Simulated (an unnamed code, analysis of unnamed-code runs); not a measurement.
## V_Li in LiCl (Fm-3m): charge-transition levels and formation energies

Charge states of V_Li in LiCl (Fm-3m), set against the band edges. Model: a cell of 54 host atoms with 1 Li taken out.

Program: the unnamed code. Level of theory: place-levels on PBE runs: charge-transition levels and formation energies with image-charge correction and potential alignment at the atomic sites; PAW set soft_1. Results are calculated unless marked as measured.

## (1) The structure

The cell holds 53 atoms: 26 Li and 27 Cl. Its edges and angles: a = 10.923 Å, b = 10.923 Å, c = 10.923 Å, α = 60.0°, β = 60.0°, γ = 60.0°. It derives from LiCl (space group Fm-3m). Nearest the centre at fractional (0.667, 0.667, 0.333): Cl28 at 2.57 Å, Cl32 at 2.57 Å, Cl44 at 2.57 Å, Cl34 at 2.57 Å, Cl46 at 2.57 Å, Cl50 at 2.57 Å, Li45 at 3.64 Å, Li47 at 3.64 Å.

Screening for the image-charge correction: ε∞ = 3.15, ε0 = 9.35, computed on the host (DFPT, PBEsol, on the LDA cell), and a cell off the functional's own equilibrium shifts the ionic part.

The cell's shortest repeat is 10.9 Å.

## (2) The runs of each charge state

Levels follow from differences of total energies between charge states, each relaxed by itself.

Each atom starts 0.05 Å or so off its site in a random direction: a symmetric start keeps its symmetry, and would miss off-centre moves and Jahn–Teller distortions. Forces are taken at the zone centre alone. The cell holds 1 electron more than the neutral one, with a uniform background that keeps it neutral on the whole.

The sampling was tested on the host first: at the k-points planned (1x1x1 Gamma-centred) its energy lies 0.025 eV an atom from the dense-mesh value, so the final energies take a denser sampling.

One of the inputs; charge, spin and start change from state to state.

qm1.relax_smeared/input.yaml

```yaml
crystal:
  lattice:
    - [0.0, 7.72382158, 7.72382158]
    - [7.72382158, 0.0, 7.72382158]
    - [7.72382158, 7.72382158, 0.0]
  atoms:
    - { symbol: Li, position: [0.0, 0.0, 0.0] }
    - { symbol: Cl, position: [0.16666667, 0.16666667, 0.16666667] }
[... 6 atom lines left out ...]
    - { symbol: Li, position: [0.0, 0.33333333, 0.33333333] }
[... 3 atom lines left out ...]
    - { symbol: Li, position: [0.0, 0.66666667, 0.0] }
[... 1 atom line left out ...]
    - { symbol: Li, position: [0.0, 0.66666667, 0.33333333] }
[... 5 atom lines left out ...]
    - { symbol: Li, position: [0.33333333, 0.0, 0.33333333] }
[... 4 atom lines left out ...]
    - { symbol: Cl, position: [0.5, 0.5, 0.16666667] }
[... 1 atom line left out ...]
    - { symbol: Cl, position: [0.5, 0.5, 0.5] }
[... 3 atom lines left out ...]
    - { symbol: Cl, position: [0.5, 0.83333333, 0.16666667] }
    - { symbol: Li, position: [0.33333333, 0.66666667, 0.33333333] }
    - { symbol: Cl, position: [0.5, 0.83333333, 0.5] }
    - { symbol: Li, position: [0.33333333, 0.66666667, 0.66666667] }
[... 1 atom line left out ...]
    - { symbol: Li, position: [0.66666667, 0.0, 0.0] }
[... 1 atom line left out ...]
    - { symbol: Li, position: [0.66666667, 0.0, 0.33333333] }
    - { symbol: Cl, position: [0.83333333, 0.16666667, 0.5] }
[... 3 atom lines left out ...]
    - { symbol: Cl, position: [0.83333333, 0.5, 0.16666667] }
    - { symbol: Li, position: [0.66666667, 0.33333333, 0.33333333] }
    - { symbol: Cl, position: [0.83333333, 0.5, 0.5] }
    - { symbol: Li, position: [0.66666667, 0.33333333, 0.66666667] }
[... 1 atom line left out ...]
    - { symbol: Li, position: [0.66666667, 0.66666667, 0.0] }
    - { symbol: Cl, position: [0.83333333, 0.83333333, 0.16666667] }
[... 1 atom line left out ...]
    - { symbol: Li, position: [0.66666667, 0.66666667, 0.66666667] }
    - { symbol: Cl, position: [0.83333333, 0.83333333, 0.83333333] }
  host:
    repeats: [3, 3, 3]
    atoms:
      - { symbol: Li, position: [0.0, 0.0, 0.0] }
      - { symbol: Cl, position: [0.5, 0.5, 0.5] }
total_charge: -1
basis:
  ecutwfc: 420
  xc_grid: 2
hamiltonian:
  xc: pbe
  pseudopotentials: { kind: paw, paw: { folder: soft_1 } }
kpoints:
  mp_grid: { grid: [1, 1, 1] }
scf:
  occupations: { method: fermi_dirac, width: 0.01 }
  max_iter: 60
output:
  forces: true
  charged_corrections:
    epsilon: 3.15
    static_epsilon: 9.35
    defect_position: [0.666667, 0.666667, 0.333333]
relax:
  f_tol: 0.01
  max_steps: 80
  random_displacement: { amplitude: 0.05, seed: 8036 }
checkpoint:
  write: "../qm1.relax_smeared.run"
  compress: false
  write_wavefunctions: true
  write_every: 100000
```

The run is started by

```bash
dft run input.yaml --threads 4 --pin off --max-ram 7536MiB --backend cpu --events-out ev --progress --plain --runs-dir out
```

Defect states can disperse in a cell of this size, so the energy is taken again at a 2×2×2 shifted mesh, on the relaxed structure.

The run of this state that the levels use, under PBE:

qm1.point/input.yaml

```yaml
crystal:
  checkpoint: "../qm1.relax_smeared.run"
  host: checkpoint
total_charge: -1
basis:
  ecutwfc: 420
  xc_grid: 2
hamiltonian:
  xc: pbe
  pseudopotentials: { kind: paw, paw: { folder: soft_1 } }
kpoints:
  mp_grid: { grid: [2, 2, 2], shift: [0.5, 0.5, 0.5] }
scf:
  occupations: { method: fermi_dirac, width: 0.01 }
  max_iter: 60
output:
  forces: true
  eigenvalues: true
  charged_corrections:
    epsilon: 3.15
    static_epsilon: 9.35
    defect_position: [0.666667, 0.666667, 0.333333]
  eigenstates: { localisation: true }
  populations: true
  band_densities: [{ bands: [v1, v1] }, { bands: [c1, c1] }]
  write_density: true
  write_potential: true
  volumetric_format: npy
  elf: true
checkpoint:
  read: "../qm1.relax_smeared.run"
  write: "../qm1.point.run"
  compress: false
  write_wavefunctions: false
  write_every: 100000
```

Relaxations under PBE at the zone centre alone; times on 4 threads of Arm Neoverse V1, shared host:

| charge | moment (μB) | occupations | outcome | steps | largest displacement against the far atoms (Å) | time |
| --- | --- | --- | --- | --- | --- | --- |
| −1 | 0 | fermi-dirac | converged | 4 | 0.10 | 15 s |
| 0 | 1 | fermi-dirac | converged | 4 | 0.10 | 53 s |

Single points under PBE at a 2×2×2 shifted mesh; times on 4 threads of Arm Neoverse V1, shared host:

| charge | moment (μB) | occupations | outcome | time |
| --- | --- | --- | --- | --- |
| −1 | 0 | fermi-dirac | converged | 69 s |
| 0 | 1 | fermi-dirac | converged | 2.4 min |

Distances (Å) from the ideal centre to the nearest atoms after relaxation with PBE:

| charge | moment (μB) | 1. | 2. | 3. | 4. | 5. | 6. |
| --- | --- | --- | --- | --- | --- | --- | --- |
| −1 | 0 | Cl 2.67 | Cl 2.67 | Cl 2.68 | Cl 2.68 | Cl 2.68 | Cl 2.68 |
| 0 | 1 | Cl 2.67 | Cl 2.67 | Cl 2.67 | Cl 2.67 | Cl 2.67 | Cl 2.67 |

## (3) Placing the levels, PBE

A charged cell interacts with its images and the background, and its potential has another zero than the host's. place-levels removes the first by a point-charge model, screened by the static dielectric constant since the ions have relaxed around the charge, and the second by comparing potentials at atoms far from the defect.

The host is a run of the defect-free crystal in the same cutoffs, grids and k-points, so that basis and sampling errors cancel in part in the differences. The host is run in a cell of 2 atoms on a matching mesh. Its band edges are searched through the zone by a band path, so the gap is smaller than, or equal to, that on the mesh. Chemical potentials are energies per atom of Li (bcc), run with the same functional and cutoff.

levels.point.yaml

```yaml
host:
  run: host.point.run
states: [qm1.point.run, q0_M1.point.run]
geometry_from:
  qm1.point.run: qm1.relax_smeared.run
  q0_M1.point.run: q0_M1.relax_smeared.run
chemical_potentials:
  Li:
    energy: -204.686116
    dataset: <sha256 of the dataset>
epsilon: 3.15
static_epsilon: 9.35
vertical:
  - { from: qm1.point.run, to: qm1.point_neutral.run }
```

The run is started by

```bash
dft place-levels levels.point.yaml -- --threads 4 --pin off --max-ram 7536MiB
```

Numbers of over 12 decimals in the logs are rounded to 6 here.

What it wrote:

```text
[... repeated set-up lines and file paths are left out, and long positions are rounded to six places ...]
(0/-1) 0.240 eV above the valence edge, 6.024 eV under the conduction edge
formation energy of charge 0: +4.754 eV with the Fermi level at the valence edge
formation energy of charge -1: +4.994 eV with the Fermi level at the valence edge
vertical -1 to 0: no energy, since no alignment is typed
  the change from vertical[0].from (qm1.point.run) to vertical[0].to (qm1.point_neutral.run): by its potential at epsilon 3.15 it stands at 0.665 0.668 0.331, with an rms radius of about 5.7 Å (3.3 3.3 3.3 Å across the planes of the cell's vectors); [...]
  edges by pbe, gap 6.263 eV; the host is sampled to repeats of 21.85 Å
  the defect's cells are sampled to repeats of 21.85 Å, like sampling
  charge 0: +0.000 eV for its dipole among its images, +0.000 omitted
  states[1] (q0_M1.point.run): levels filled in part (TS 0.006 eV): its energy is of no whole electron's
  charge -1: -34560.2811 eV with its correction of +0.309 eV, at epsilon 9.35, aligned at sites: -0.0803 eV, mean over 21 atomic sites at or beyond 5.46 Å from the defect at [0.6667, 0.6667, 0.3333], with -0.000000 for the charge's moments and without [...]
  of states[1] (q0_M1.point.run): its alignment with the host at atomic sites is doubtful: the cell is too small to show whether the defect's potential has decayed: take a larger one
  of states[0] (qm1.point.run): it parts from the run at its places by a charge that spreads by about 3.3 Å along one vector (1.5 Å or more is wide), by its potential at epsilon 3.15, taken for that of held ions (one typed too small widens it), where the cell [...]
  of vertical[0].from (qm1.point.run): it parts from the run at its places by a charge that spreads by about 3.3 Å along one vector (1.5 Å or more is wide), by its potential at epsilon 3.15, taken for that of held ions (one typed too small widens it), where [...]
  vertical[0].to (qm1.point_neutral.run): levels filled in part (TS 0.006 eV): its energy is of no whole electron's
```

Run time: 0.22 s. Hardware: 4 threads of Arm Neoverse V1, shared host.

Levels between the charges placed, in eV above the valence top:

|  | gap (eV) | (0/−1) |
| --- | --- | --- |
| PBE | 6.26 | 0.24 |

Corrections by state:

| charge | moment (μB) | image terms and alignment (eV) | band filling (eV) | ε used | over the lowest of its charge, as the program ranks them, band filling apart (eV) |
| --- | --- | --- | --- | --- | --- |
| 0 | 1.0 | 0.000 | - | - | 0.000 |
| −1 | 0.0 | 0.309 | - | 9.35 | 0.000 |

The charged structures listed were also run neutral, and place-levels reads from each pair, by the potential or the spins, how wide the charge is by which they differ; that can be the carrier of either run.

| charge | rms radius (Å) | spread where it is widest against the cell (Å) | wide from (Å) | reading |
| --- | --- | --- | --- | --- |
| −1 | 5.7 | 3.31 | 1.54 | wide |

The neutral runs of these pairs need not share the spin of the lowest neutral state, and very wide values only mean spread over the cell.

From the program's caveats on the states, each cut to its opening words:

- charge 0 (1 μB), −1: its alignment with the host at atomic sites is doubtful: the cell is too small to show whether the defect's potential has decayed: take a larger one
- charge −1: it parts from the run at its places by a charge that spreads by about 3.3 Å along one vector (1.5 Å or more is wide), by its potential at epsilon 3.15, taken [...]

The host's formation energy from the elements is -1.852 eV per atom; it sets how far the chemical potentials can move.

Limit set by the element alone; other compounds of these elements are not counted. Chemical potentials from the elements' reference states: Cl 0.00 eV, Li -3.70 eV. Formation energies (Cl-rich), with the Fermi level at the valence top and at the conduction bottom (gap 6.26 eV):

| charge | at valence top (eV) | at conduction bottom (eV) | correction included (eV) |
| --- | --- | --- | --- |
| 0 | 1.05 | 1.05 | 0.00 |
| −1 | 1.29 | -4.97 | 0.31 |

| Fermi level (eV) | lowest formation energy (eV) |
| --- | --- |
| 0.00 | 1.05 |
| 0.57 | 0.72 |
| 1.14 | 0.15 |
| 1.71 | -0.42 |
| 2.28 | -0.99 |
| 2.84 | -1.56 |
| 3.42 | -2.13 |
| 3.99 | -2.70 |
| 4.56 | -3.27 |
| 5.13 | -3.84 |
| 5.69 | -4.41 |
| 6.26 | -4.97 |

Limit set by the element alone; other compounds of these elements are not counted. Chemical potentials from the elements' reference states: Li 0.00 eV, Cl -3.70 eV. Formation energy by charge state (Li-rich; gap 6.26 eV):

| charge | at valence top (eV) | at conduction bottom (eV) | correction included (eV) |
| --- | --- | --- | --- |
| 0 | 4.75 | 4.75 | 0.00 |
| −1 | 4.99 | -1.27 | 0.31 |

```json
{"Fermi level (eV)": "0.00", "lowest formation energy (eV)": "4.75"}
{"Fermi level (eV)": "0.57", "lowest formation energy (eV)": "4.42"}
{"Fermi level (eV)": "1.14", "lowest formation energy (eV)": "3.86"}
{"Fermi level (eV)": "1.71", "lowest formation energy (eV)": "3.29"}
{"Fermi level (eV)": "2.28", "lowest formation energy (eV)": "2.72"}
{"Fermi level (eV)": "2.84", "lowest formation energy (eV)": "2.15"}
{"Fermi level (eV)": "3.42", "lowest formation energy (eV)": "1.58"}
{"Fermi level (eV)": "3.99", "lowest formation energy (eV)": "1.01"}
{"Fermi level (eV)": "4.56", "lowest formation energy (eV)": "0.44"}
{"Fermi level (eV)": "5.13", "lowest formation energy (eV)": "-0.13"}
{"Fermi level (eV)": "5.69", "lowest formation energy (eV)": "-0.70"}
{"Fermi level (eV)": "6.26", "lowest formation energy (eV)": "-1.27"}
```

## (4) Effect of the sampling

The relaxations' own energies give the levels at their sampling, for comparison.

levels.relax_mesh.yaml

```yaml
host:
  run: host.relax.run
states: [qm1.relax_smeared.run, q0_M1.relax_smeared.run]
chemical_potentials:
  Li:
    energy: -204.686116
    dataset: <sha256 of the dataset>
```

The run is started by

```bash
dft place-levels levels.relax_mesh.yaml -- --threads 4 --pin off --max-ram 7536MiB
```

What it wrote:

```text
(0/-1) 0.262 eV above the valence edge, 5.986 eV under the conduction edge
formation energy of charge 0: +4.670 eV with the Fermi level at the valence edge
formation energy of charge -1: +4.932 eV with the Fermi level at the valence edge
  edges by pbe, gap 6.249 eV; the host is sampled to repeats of 10.92 Å
[... the lines on each state left out ...]
```

The job ended after 0.09 s (4 threads).

Levels between neighbouring charges, in eV above the valence top:

|  | gap (eV) | (0/−1) |
| --- | --- | --- |
| the zone centre alone | 6.25 | 0.26 |
| a 2×2×2 shifted mesh | 6.26 | 0.24 |

Going from the zone centre alone to a 2×2×2 shifted mesh moves the levels that carry no band-filling term by up to 0.02 eV and formation energies against the elements by up to 0.08 eV.

## (5) Results

| Quantity | Value |
| --- | --- |
| gap of the host | 6.26 eV (PBE) |
| level (0/minus 1) | 0.24 eV above the valence top |
| lowest of the charges placed, just above the valence top (0.02 eV) | 0 |
| lowest of the charges placed, just below the conduction bottom (0.02 eV) | −1 |
| lowest formation energy at mid-gap of the charges run, Cl-rich | -1.84 eV |
| lowest formation energy at mid-gap of the charges run, Li-rich | 1.86 eV |

**Reading.** Of the charges placed (−1 and 0), the lowest changes at 0.24 eV (0/−1) above the valence top, in a gap of 6.26 eV. (0/−1) lies nearer to a band edge than the share of the finite-size correction in it (0.31 eV), and that correction holds for a localised charge alone. Charges above 0 and below −1 were not placed, so these runs say nothing of levels that involve them. States placed: 0 at 1 μB; −1 at 0 μB. Other spin states or structures, where not listed, weren't placed. Going from the zone centre alone to a 2×2×2 shifted mesh moves the levels that carry no band-filling term by up to 0.02 eV and formation energies against the elements by up to 0.08 eV. The program doubts the alignment of potentials for at least one state, a sign that the cell is small. Keep in mind: PBE makes the gap too small and tends to spread out bound carriers; where a gas molecule sets a chemical potential or the host's formation energy, its binding is uncorrected.

[Logs are printed without paths, hosts, clocks, repeated set-up lines and the standing remarks that a program may print on its own settings, such as how far it seeks lower states.]

[Hosts, paths, dates, database ids (printed as entryN), source tags and the programs' standing remarks are cut or masked in the printed files.]

[Where a table of states has a column of steps, it counts the stored structures, which are thinned; the runs took as many ionic steps or more.]

[A defect's name tells the site on which it was built; relaxed atoms can leave that site.]

[For some hosts the program warned that the k-mesh of the response run may be too coarse for force constants and the static dielectric constant; such warnings are not shown here.]
